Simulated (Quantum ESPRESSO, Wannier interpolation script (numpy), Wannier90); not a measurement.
# Fe: Hall response at cheaper and tighter settings, part 2 of 2

Cheaper and tighter settings are run for Fe. Which results move, and what do they cost?

Quantum ESPRESSO and Wannier90; PBE, plane waves, spinors with spin–orbit coupling; Wannier interpolation.

So far. Step 12 (Berry-phase sums): On the meshes from coarse to fine the spin Hall component z:xy at 300 K reads 108, 113 and 107 (hbar/e) S/cm. The last step changes it by about 6 %.

## 13. The runs together (continued)

The runs together. The anomalous Hall conductivity by shift of the Fermi energy, zero at the neutral filling:

```
shift of the Fermi energy (eV)  925.2 eV, SCF 8×8×8, Wannier 6×6×6 (S/cm)  1047.6 eV, SCF 10×10×10, Wannier 7×7×7 (S/cm)  1224.5 eV, SCF 13×13×13, Wannier 8×8×8 (S/cm)
                         -1.50                                        398                                            587                                            599
                         -1.40                                        473                                          -41.3                                            234
                         -1.30                                      -11.6                                           -546                                           -486
                         -1.20                                       -853                                          -1046                                          -1085
                         -1.10                                      -1169                                          -1041                                          -1154
                         -1.00                                      -1536                                          -1291                                          -1406
                         -0.90                                       -184                                           -203                                           -212
                         -0.80                                        437                                            443                                            491
                         -0.65                                        354                                            294                                            396
                         -0.55                                        105                                           -3.7                                           34.4
                         -0.45                                       -218                                           -271                                           -215
                         -0.35                                       -349                                           -497                                           -395
                         -0.25                                       -436                                           -681                                           -636
                         -0.15                                       -630                                           -645                                           -718
                         -0.05                                       -864                                           -716                                           -739
                          0.00                                       -799                                           -745                                           -755
                          0.05                                       -687                                           -722                                           -712
                          0.15                                       -706                                           -597                                           -632
                          0.25                                       -546                                           -656                                           -669
                          0.35                                       -413                                           -560                                           -507
                          0.45                                       -386                                           -434                                           -415
                          0.55                                       -382                                           -412                                           -403
                          0.65                                       -379                                           -388                                           -389
                          0.80                                       -356                                           -375                                           -371
                          0.90                                       -358                                           -361                                           -354
                          1.00                                       -344                                           -369                                           -357
                          1.10                                       -330                                           -379                                           -356
                          1.20                                       -355                                           -382                                           -370
                          1.30                                       -378                                           -394                                           -383
                          1.40                                       -414                                           -410                                           -396
                          1.50                                       -451                                           -442                                           -424
```

## 14. Results

```json
{
 "Hall conductivity along the spin axis, 925.2 eV, SCF 8×8×8, Wannier 6×6×6": "-799 S/cm",
 "Hall conductivity along the spin axis, 1047.6 eV, SCF 10×10×10, Wannier 7×7×7": "-745 S/cm",
 "Hall conductivity along the spin axis, 1224.5 eV, SCF 13×13×13, Wannier 8×8×8": "-755 S/cm"
}
```

In words: From the first to the last of the runs compared the Hall conductivity along the spin axis goes from -799 to -755 S/cm; the last two runs agree within 2 %. In doubt for 925.2 eV, SCF 8×8×8, Wannier 6×6×6: the spin Hall value (not converged in the mesh; on the coarsest mesh the averaging over the point group removed a part that isn't small against it). In doubt for 1047.6 eV, SCF 10×10×10, Wannier 7×7×7: the spin Hall value (on the coarsest mesh the averaging over the point group removed a part that isn't small against it). In doubt for 1224.5 eV, SCF 13×13×13, Wannier 8×8×8: the spin Hall value (on the coarsest mesh the averaging over the point group removed a part that isn't small against it). The spin Hall value goes 46? → 112? → 107? (? marks a value in doubt). The net moment goes 2.36 → 2.17 → 2.26 μB, and the miss along the path 14 → 6.8 → 3.3 meV. Only the intrinsic part is computed; wherever there are carriers, scattering adds side-jump and skew parts of either sign. The typed magnetic state was kept.

Computed beside measured (counted along the magnetisation):

```
                                   run  computed (S/cm)  measured  ratio
    925.2 eV, SCF 8×8×8, Wannier 6×6×6              799      1032   0.77
1047.6 eV, SCF 10×10×10, Wannier 7×7×7              745      1032   0.72
1224.5 eV, SCF 13×13×13, Wannier 8×8×8              755      1032   0.73
```

How well it matches: The last run gives 0.73 of the measured value, the right size but not more. The cited paper computes 753 S/cm itself, close to the value here, so the miss is not peculiar to this run. The direction of the moments in the measurement isn't matched here. Measured values hold side-jump and skew-scattering parts, disorder and temperature, and differ between samples; the intrinsic part is sensitive to where the functional puts states near the Fermi energy.

Measured cost of this study's runs, whether or not they are used above (PBE, spin-orbit, Fe, 1 atom), on shared hosts:

| program | run | k-mesh | cutoff | hardware | runs | wall time |
| --- | --- | --- | --- | --- | --- | --- |
| Quantum ESPRESSO's pw.x | SCF | 8×8×8 to 13×13×13 | 925.2 eV to 1224.5 eV | 8 MPI ranks of Arm Neoverse V2 | 3 | 6.1 to 27 s each |
| Quantum ESPRESSO's pw.x | states at fixed density | 6×6×6 to 8×8×8 | 925.2 eV to 1224.5 eV | 8 MPI ranks of Arm Neoverse V2 | 3 | 16 to 66 s each |
| Quantum ESPRESSO's pw2wannier90.x | – | 8×8×8 to 13×13×13 | 925.2 eV to 1224.5 eV | 8 MPI ranks of Arm Neoverse V2 | 3 | 27 to 86 s each |
| Wannier interpolation script | sums over meshes up to 156×156×156 | 6×6×6 | 925.2 eV | 8 threads of Arm Neoverse V2 | 1 | 39 s |
| Wannier interpolation script | sums over meshes up to 154×154×154 | 7×7×7 | 1047.6 eV | 8 threads of Arm Neoverse V2 | 1 | 41 s |
| Wannier interpolation script | sums over meshes up to 160×160×160 | 8×8×8 | 1224.5 eV | 8 threads of Arm Neoverse V2 | 1 | 47 s |

Each time is that of one step. Some steps read the files of earlier runs, which need not all be listed here.

[Logs and program files are shortened in this print: banners, set-up blocks, solver, clock and traceback lines can be left out without a mark of their own.]

[Logs are printed without paths, hosts, clocks, repeated set-up lines and the standing remarks that a program may print on its own settings, such as how far it seeks lower states.]

[Hosts, paths, dates, database ids (printed as entryN), source tags and the programs' standing remarks are cut or masked in the printed files.]

[Where a cell is said to come from a database of computed structures, the database is the Materials Project.]

[Lattice constants of own cells that a recipe calls measured were typed without a cited source.]

[This study's Quantum ESPRESSO runs used version 7.5.]
